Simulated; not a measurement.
## WO2 (model structure): second-harmonic generation and kin

How strongly does WO2 (model structure) double the frequency of light? The structure is a model built here, which may or may not match a known phase.

Main program and level: unnamed code; DFT, PBE, plane-wave PAW, default files, scalar-relativistic, independent-particle optical response without local fields.

### 1. Starting point

The cell holds 3 atoms: 1 W and 2 O. Cell: a = 2.583 Å, b = 2.583 Å, c = 28.861 Å, α = 90.0°, β = 90.0°, γ = 120.0°. All S replaced by O in a single layer of WS2. Vacuum lies along c. The height across the vacuum is the one that the program set for its solve, not the one typed.

### 2. Relaxation

The structure was built or cut out here, so it is relaxed before any spectrum is computed.

This step: DFT, PBE, plane-wave PAW, default files, scalar-relativistic, relaxation.

input.yaml reads:

```yaml
crystal:
  lattice:
    - [2.58275601, 0.0, 0.0]
    - [-1.29137801, 2.23673232, 0.0]
    - [0.0, 0.0, 19.11892362]
  atoms:
    - { symbol: W, position: [0.66666667, 0.33333333, 0.5] }
    - { symbol: O, position: [0.0, 0.0, 0.56617403] }
    - { symbol: O, position: [0.0, 0.0, 0.43382597] }
  periodic: [true, true, false]
kpoints:
  mp_grid: { grid: [12, 12, 1] }
scf:
  occupations: { method: fermi_dirac, width: 0.05 }
hamiltonian:
  xc: pbe
  pseudopotentials: { kind: paw }
output:
  forces: true
  stress: true
relax:
  f_tol: 0.02
  max_steps: 50
  cell: {}
```

The run is started by

```console
> dft run input.yaml --threads 4 --pin off --max-ram 8192MiB --backend cpu --events-out ev --progress --plain --runs-dir out
```

Numbers of over 12 decimals in the logs are rounded to 6 here.

What it wrote:

```text
[...]
cell:  # Å, volume = 200.7583 Å³
    - [2.834119, 3.1676996831538593e-9, 0]
    - [-1.417059, 2.454419, 0]
    - [0, 0, 28.860705]
  atoms:
    - { symbol: W, position: [0.666667, 0.333333, 0.331228] }
    - { symbol: O, position: [2.4461068523467734e-17, -2.4671622746198937e-17, 0.374047] }
    - { symbol: O, position: [2.488217696947364e-17, -2.4671622746742422e-17, 0.288409] }
[key lines of the parts left out:]
SCF converged after 7 iterations
Free energy (F): -11520.520359 eV
Fermi energy:    -5.650970 eV
P = ½ c Tr σ = 0.0266 N/m
```

Run time: 40 s. Hardware: 4 threads of Arm Neoverse N1, shared host; peak memory 0.44 GiB; 1.7 min of CPU time.

With the open boundary the program solves in a cell lengthened to 28.9 Å along the normal; volumes below are of that cell.

Step by step:

```
step  energy less that of the first step (eV)  largest force component (eV/Å)  volume (Å³)
   1                                   0.0000                          1.8410       166.73
   2                                  -1.1960                          0.5286       183.46
   3                                  -1.4585                          0.1706       195.15
   4                                  -1.4698                          0.0416       198.20
   5                                  -1.4697                          0.0059       198.54
  6*                                  -1.5542                          0.0199       198.54
   7                                  -1.5574                          0.0015       200.49
   8                                  -1.5572                          0.0029       200.76
  9*                                  -1.5591                          0.0034       200.76
```

Relaxation steps marked * repeat the geometry before them on a plane-wave basis chosen anew for their cell, so energy and pressure can jump there.

The run keeps the 12 symmetry operations that it works with, so distortions that break them were not tested.

```
cell as run  before  after  change
      a (Å)   2.583  2.834  +9.7 %
      b (Å)   2.583  2.834  +9.7 %
```

The atoms that moved most (Å, along periodic axes as changes of fractional coordinates times the final cell, across vacuum about the mean position):

```
atom     dx     dy      dz  length
  O2  0.000  0.000  -0.029   0.029
  O3  0.000  0.000   0.029   0.029
```

The relaxed structure:

```xyz
3
Lattice="2.8341 0.0000 0.0000 -1.4171 2.4544 0.0000 0.0000 0.0000 28.8607" Properties=species:S:1:pos:R:3
W     1.4171    0.8181    9.5595
O     0.0000    0.0000   10.7952
O     0.0000    0.0000    8.3237
```

The relaxation ends with a largest force component of 0.0034 eV/Å.

### 3. Ground state and bands

First the ground state: is it a metal or has it a gap?

This step: DFT, PBE, plane-wave PAW, default files, scalar-relativistic, ground state.

input.yaml reads:

```yaml
crystal:
  lattice:
    - [2.834118549, 3.2e-09, 0.0]
    - [-1.4170592772, 2.4544186592, 0.0]
    - [0.0, 0.0, 17.47]
  atoms:
    - { symbol: W, position: [0.6666666667, 0.3333333333, 0.5] }
    - { symbol: O, position: [0.0, 0.0, 0.5707376637] }
    - { symbol: O, position: [0.0, 0.0, 0.4292623363] }
kpoints:
  mp_grid: { grid: [11, 11, 1] }
  band_path:
    path:
      - [0.0, 0.0, 0.0]
      - [0.5, 0.0, 0.0]
      - [0.33333333, 0.33333333, 0.0]
      - [0.0, 0.0, 0.0]
    npoints: 20
scf:
  occupations: { method: fermi_dirac, width: 0.05 }
  n_extra_bands: 7
hamiltonian:
  xc: pbe
  pseudopotentials: { kind: paw }
output:
  forces: true
  stress: true
  populations: true
  write_bands: true
```

What it wrote:

```text
[...]
Crystal: 3 atoms, lattice volume = 121.523 Å³
Basis set: ecut = 420 eV, 2387 PW (Γ), exchange–correlation on 40×40×240 points (8 copies of the dense FFT grid, shifted against one another)
Bands: 20, of which v1, the nominal top of the filled ones, is band 13 counted from 1 (12 counted from 0)
[...]
k-points: 16 of 121 (time reversal used)
[...]
SCF 1 converged in 7 iterations: F = -11520.520281 eV  dr2 = 8.37e-9
[...]
SCF converged after 7 iterations
Free energy (F): -11520.520281 eV
[...]
Fermi energy:    -0.102317 eV
[...]
```

It took 8.8 s on 4 threads; peak memory 0.41 GiB.

This step gave:

| Quantity | Value |
| --- | --- |
| free energy | -11520.5203 eV |
| Fermi energy | -0.1023 eV |
| gap by band count | 1.534 eV |
| electrons | 26 |
| symmetry operations | 12 |
| gap on the path | 1.370 eV |
| least direct gap on the path | 1.902 eV |

There is a gap, 1.37 eV on the path.

### 4. Spectrum

With the density converged, the vertical transitions are summed over the zone.

This step: DFT, PBE, plane-wave PAW, default files, scalar-relativistic, independent-particle optical response without local fields.

input.yaml, the sections that differ from step 3:

```yaml
kpoints:
  mp_grid: { grid: [11, 11, 1] }
scf:
  occupations: { method: fixed }
output:
  optics:
    e_range: [0, 15]
    de: 0.05
    sigma: 0.1
    nscf_kmesh: { grid: [21, 21, 1] }
    bands: { spectra_wanted_up_to: 15 }
# crystal, hamiltonian: as in step 3
```

What it wrote:

```text
[...]
Crystal: 3 atoms, lattice volume = 121.523 Å³
Basis set: ecut = 420 eV, 2387 PW (Γ)
Bands: 17, of which v1, the nominal top of the filled ones, is band 13 counted from 1 (12 counted from 0)
Symmetry: 12 space group operations
[...]
k-points: 16 of 121 (time reversal used)
[...]
SCF iter   1: F=—  HF=-11520.529162 eV  |F-HF|=—  |Δ(HF+E_count)|=         —  Δρ=6.63e-3  dr2=7.69e-2  ethr=1.77e-3  ⟨swp⟩=6.7  Hψ=1637  notcnv=0  defer=18
[...]
SCF iter  10: F=-11520.520327 eV  HF=-11520.520327 eV  |F-HF|=0.00e0  |Δ(HF+E_count)|=  1.46e-11  Δρ=1.95e-8  dr2=2.30e-13  ethr=1.00e-12  ⟨swp⟩=6.6  Hψ=917  notcnv=0
SCF 1 converged in 10 iterations: F = -11520.520327 eV  dr2 = 2.30e-13
[...]
NSCF: frozen V_eff on 48 k-points
[...]
output.optics: what the bands over the 38 summed would add to eps1, eps2 and the energy-loss function is held between a lower and an upper bound (9 Lanczos steps). eps1, eps2 and their loss function (loss_summed_bands) are given on every row as the summed bands alone make them. Along an axis, on a row where the two bounds hold the loss function to about 1 % of the greater of itself and 0.5 % of |1/eps|, its cell (loss_completed) is given, with the completed eps1 and eps2 that it is formed of (a cell that is left empty reads nan in the table and null in the record). The two bounds hold it so along every axis on all 301 rows up to 15.000 eV. [rest of the remark cut]
SCF converged after 10 iterations
Free energy (F): -11520.520327 eV
[...]
Internal energy: -11520.520327 eV  (E = F + TS)
E sigma→0 (E₀):  -11520.520327 eV
Fermi energy:    -0.824948 eV
[...]
--- Band table (eV; the first three rows and the last of 16) ---
  k-point 0: bands = [... 9 lower, -5.3232, -5.3232, -4.3540, -0.8249, 1.0770, 1.0770, 2.0275, 2.1038]
  k-point 1: bands = [... 9 lower, -5.6308, -5.4821, -4.1731, -1.1094, 1.1169, 1.2315, 1.9626, 2.3213]
  k-point 2: bands = [... 9 lower, -6.1573, -5.8694, -4.0439, -1.8464, 1.2787, 1.6129, 1.8861, 2.8607]
  k-point 15: bands = [... 9 lower, -6.1679, -5.3912, -4.6430, -2.4804, 0.7090, 3.5006, 3.6563, 4.2170]
```

Wall time 48 s (4 threads); peak memory 0.75 GiB; 2.5 min of CPU time.

Numbers from this step:

```
static polarisability along x                         : 4.303 Å
onset (0.5 % absorbance, or the direct gap if higher) : 1.902 eV
strongest absorbance peak                             : 8.914 eV
peak absorbance                                       : 25.15 %
least direct gap on the mesh                          : 1.902 eV
bands summed                                          : 38
spectra valid up to                                   : 20.17 eV
program's estimate of the k-sum error in Im epsilon   : 0.07 %
electrons in the f-sum                                : 17.00
```

The absorbance of the free sheet, E ∥ x or y has structure finer than the step of the table below, so its rows give means over 0.5 eV, whole bins alone (the curve runs from 0 to 15 eV). Peaks (eV: height): 4.70: 22.2, 5.15: 10.9, 5.95: 11.6, 7.70: 19.9, 8.90: 25.1.

Absorbance of the free sheet, E ∥ x or y against photon energy; means over each step:

```
photon energy (eV)  absorbance of the free sheet, E ∥ x or y (%)
               1.0                                             0
               1.5                                       0.00504
               2.0                                          3.29
               2.5                                          4.08
               3.0                                          6.67
               3.5                                          9.14
               4.0                                          11.1
               4.5                                          17.4
               5.0                                          10.1
               5.5                                          5.88
               6.0                                          8.72
               6.5                                          4.09
               7.0                                          7.39
               7.5                                          16.5
               8.0                                          16.9
               8.5                                          18.3
               9.0                                          20.6
               9.5                                          13.4
              10.0                                          10.2
              10.5                                          6.67
              11.0                                          5.34
              11.5                                          5.09
              12.0                                          4.22
              12.5                                          4.08
              13.0                                          3.37
              13.5                                          3.24
              14.0                                          3.14
              14.5                                          3.41
```

### 5. Second-order susceptibility

Perturbation theory gives the static χ(2) as a third derivative of the energy, with local fields and without empty bands; it vanishes with a centre of inversion.

This step: DFT, PBE, plane-wave PAW, default files, scalar-relativistic, static second-order response by perturbation theory.

input.yaml, the sections that differ from step 4:

```yaml
crystal:
  lattice:
    - [2.834118549, 3.2e-09, 0.0]
    - [-1.4170592772, 2.4544186592, 0.0]
    - [0.0, 0.0, 17.47]
  atoms:
    - { symbol: W, position: [0.6666666667, 0.3333333333, 0.5] }
    - { symbol: O, position: [0.0, 0.0, 0.5707376637] }
    - { symbol: O, position: [0.0, 0.0, 0.4292623363] }
  periodic: [true, true, false]
dielectric:
  raman: true
# kpoints, scf, hamiltonian: as in step 4
# output: removed
```

What it wrote:

```text
[...]
Crystal: 3 atoms, lattice volume = 199.941 Å³
Basis set: ecut = 420 eV, 3913 PW (Γ), exchange–correlation on 40×40×400 points (8 copies of the dense FFT grid, shifted against one another)
Bands: 17, of which v1, the nominal top of the filled ones, is band 13 counted from 1 (12 counted from 0)
[...]
k-points: 36 of 121 (irreducible under 2 space group operations, time reversal used)
[...]
SCF 1 converged in 10 iterations: F = -11520.520183 eV  dr2 = 7.93e-12
[...]
DFPT response loops at Γ: preconditioner auto → none (the input reference at scf.mixing.eps_inf says where Resta's filter doesn't serve); β = 0.50; Broyden in place of MSR1
[...]
Bands: 14, of which v1, the nominal top of the filled ones, is band 13 counted from 1 (12 counted from 0)
k-points: 171
[...]
SCF 1 converged in 6 iterations: F = -11520.517326 eV  dr2 = 4.77e-11
[...]
SCF converged after 10 iterations
Free energy (F): -11520.520183 eV
[...]
Fermi energy:    -6.319950 eV
[...]
ε∞ (high-frequency dielectric tensor):
[...]
α∞ (the layer's polarisability for a field applied outside it; Å, Gaussian; ε∞ is over the cell's 28.743 Å):
[...]
solved inside a basis spanned on kpoints, on 18×18×2 k-points transformed towards the longest dipole: ε∞ is read to err by 7.8e-3, Z* by 1.6e-2 e (field_mesh: kpoints solves on kpoints); Z* is corrected for what the basis lacks
[...]
```

It took 12 min on 4 threads; peak memory 1.9 GiB.

This step gave:

- largest chi(2) component at low energy: 55.20 nm pm/V

Static second-order susceptibility; symmetry ties some of these components together, cell value times cell height. Chi2, by row:

```
component  χ(2) (nm·pm/V)
      xxy            55.2
      yyy           -55.2
```

### 6. Outcome

```json
{
 "gap on the path": "1.37 eV",
 "least direct gap on the path": "1.90 eV",
 "static polarisability along x": "4.30 Å",
 "onset (0.5 % absorbance, or the direct gap if higher)": "1.90 eV",
 "strongest absorbance peak": "8.91 eV",
 "peak absorbance": "25.2 %",
 "largest chi(2) component at low energy (second-order susceptibility)": "55.2 nm pm/V"
}
```

What this shows: The largest component at low energy is 55.2 nm pm/V. In the base spectrum excitons and phonon-assisted transitions are missing, and so are local fields; PBE gaps are as a rule too small, which pulls the onset down and the polarisability up. In the base run ε includes the program's bounded estimate of what the bands above those summed add. Spin-orbit coupling is left out although heavy atoms are present. In the base run the cell is 17.5 Å high, and the in-plane polarisability is (ε − 1) times that height over 4π; a run in another cell uses its own height.

[Logs are printed without paths, hosts, clocks, repeated set-up lines and the standing remarks that a program may print on its own settings, such as how far it seeks lower states.]

[Hosts, paths, dates, database ids (printed as entryN), source tags and the programs' standing remarks are cut or masked in the printed files.]
